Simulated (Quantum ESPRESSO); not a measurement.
Records of electronic-structure calculations.

### Magnetic state of CuH2O2 (Spertiniite) from several starts

Symmetry: Cmc2_1, No. 36, orthorhombic system. Conventional cell: a = 2.947 Å, b = 10.593 Å, c = 5.256 Å, α = 90.00°, β = 90.00°, γ = 90.00°. Nearest to Cu lie 5 O at 1.95 to 2.36 Å. Nearest to H lie 1 O at 1.00 Å. H has 1 O at 1.07 Å nearest. O has 2 H at 1.00 to 1.92 Å and 2 Cu at 1.97 Å nearest. Nearest to O lie 1 H at 1.07 Å and 3 Cu at 1.95 to 2.36 Å. Farther neighbours and most contacts between anions are not listed.

* method: PBEsol; plane waves with GBRV 1.5 PBEsol potentials, no spin-orbit coupling (and 1 further level or step)
* program: Quantum ESPRESSO 7.5
* settings of one run: GBRV 1.5 PBEsol, cutoff 544.23 eV, 8×8×4 k-mesh, 47 bands, fermi-dirac occupations, smearing width 0.05 eV, collinear spin, SCF threshold 2.00e-8, mesh matched on, starting moments 1 1 0 0 0 0 0 0 0 0 μB
* cost: 2 runs, 4 min in all on 4 MPI ranks of Arm Neoverse V2, shared host (the runs of this entry)
* notes: The run is spin-polarised, with a total moment of 1.50 μB a cell (absolute 1.61). The smearing term is large for its width, so states at the Fermi level are partly filled: at this level the cell is a metal or has a gap of a few widths at most.
* lowest state found: ferromagnetic (from ferro ++)
* largest site moment: 0.505 μB
* next state with moments: antiferromagnetic, 3.78 meV a seeded atom higher

Only these 2 starts were compared; other wavevectors, canted and longer-period orders were not. No Hubbard term acts here. In such compounds local and semilocal functionals without one often delocalise the d electrons, and can shrink or lose moments and miss the size, sign and order of the couplings.

[Hosts, paths, dates, database ids (printed as entryN), source tags and the programs' standing remarks are cut or masked in the printed files.]

[Where a cell is said to come from a database of computed structures, the database is the Materials Project.]
